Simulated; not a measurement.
# AlAs (F-43m): top mode with the field, highest of q along x, y and z against volume, fitted and tested on a withheld row

System: AlAs (F-43m), 1 Al and 1 As in the cell. From the study “AlAs (F-43m): zone-centre modes under pressure”.

Method: DFT LDA, scalar-relativistic, plane waves, PAW; PAW set soft_1. Settings shared by all rows: cutoff 420 eV. With the field response the log warns that the k mesh is coarse for the force constants too, so the frequencies are to be taken as unconverged. These are harmonic frequencies at zero temperature: anharmonic shifts, linewidths and thermal expansion are left out. The PAW files were made for PBE; the program adapts parts of them to the functional of the run, but their partial waves stay those of PBE, an approximation that was not tested in this session. Only the zone centre was solved, so an instability at another wavevector cannot show here.

Each row is one cell with its response, relaxed at fixed volume as far as symmetry leaves anything free; energies are extrapolated to zero smearing, and E0 is that at rest; shape and atoms are relaxed in each cell where symmetry leaves them free.

The table, with one value held back:

| volume (Å³/atom) | top mode with the field, highest of q along x, y and z (cm⁻¹) |
| --- | --- |
| 20.064 | 439.56 |
| 20.51 | 429.84 |
| 20.956 | 420.49 |
| 21.402 | 411.50 |
| 21.847 | 402.84 |
| 22.07 | 398.62 |
| 22.293 | 394.48 |
| 22.739 | 386.41 |
| 23.185 | 378.60 |
| 23.631 | ? |

**Question.** Fit the rows given and predict the top mode with the field, highest of q along x, y and z at volume = 23.631 Å³/atom.

**Law.** A mode with a constant Grüneisen parameter γ obeys ln ω = const − γ ln V, a straight line in u = ln(V/22.07). In symbols, ln ω = c0 + c1 u, with top mode with the field, highest of q along x, y and z in cm⁻¹.

**Fit.** Least squares on 9 rows: the means are -0.0191202 for u and 6.00754 for ln ω; the sums about the means are Sxx = 0.0183166 and Sxy = -0.018905. So c1 = Sxy/Sxx = -1.0321 and c0 = 6.00754 − c1 × (-0.0191202) = 5.98781.

| volume (Å³/atom) | u | ln ω | computed | fit | computed − fit |
| --- | --- | --- | --- | --- | --- |
| 20.064 | -0.095292 | 6.0858 | 439.56 | 439.730 | -0.170 |
| 20.51 | -0.073307 | 6.0634 | 429.84 | 429.865 | -0.025 |
| 20.956 | -0.051794 | 6.0414 | 420.49 | 420.425 | 0.065 |
| 21.402 | -0.030735 | 6.0198 | 411.50 | 411.386 | 0.114 |
| 21.847 | -0.010156 | 5.9985 | 402.84 | 402.740 | 0.100 |
| 22.07 | 0 | 5.9880 | 398.62 | 398.541 | 0.079 |
| 22.293 | 0.010054 | 5.9776 | 394.48 | 394.427 | 0.053 |
| 22.739 | 0.029862 | 5.9569 | 386.41 | 386.445 | -0.035 |
| 23.185 | 0.049286 | 5.9365 | 378.60 | 378.775 | -0.175 |

The slope gives γ = −c1 = 1.03: the frequency falls as the cell expands.

**Prediction.** At volume = 23.631 Å³/atom, u = 0.06834, the fit gives ln ω = 5.9173, so the law predicts 371.399 cm⁻¹. The computed value is 371.04 cm⁻¹, 0.359 below the prediction (0.1 % of it). The row lies beyond the fitted rows, so this is an extrapolation.

Wall times in the study that this comes from, which may hold more runs than are used here (LDA, AlAs, 2 atoms, cutoff 420 eV), all on 4 threads of AMD EPYC 7B13 (Zen 3), shared host:

| run | k-mesh | runs | wall time |
| --- | --- | --- | --- |
| cell relaxation | 8×8×8 | 1 | 2.3 s |
| cell relaxation | 12×12×12 | 1 | 2.4 s |
| DFPT phonons and Raman tensors | 12×12×12 | 1 | 96 s |
| SCF | 12×12×12 | 9 | 1.1 to 1.4 s each |
| DFPT phonons | 12×12×12 | 9 | 27 to 32 s each |

[Hosts, paths, dates, database ids (printed as entryN), source tags and the programs' standing remarks are cut or masked in the printed files.]
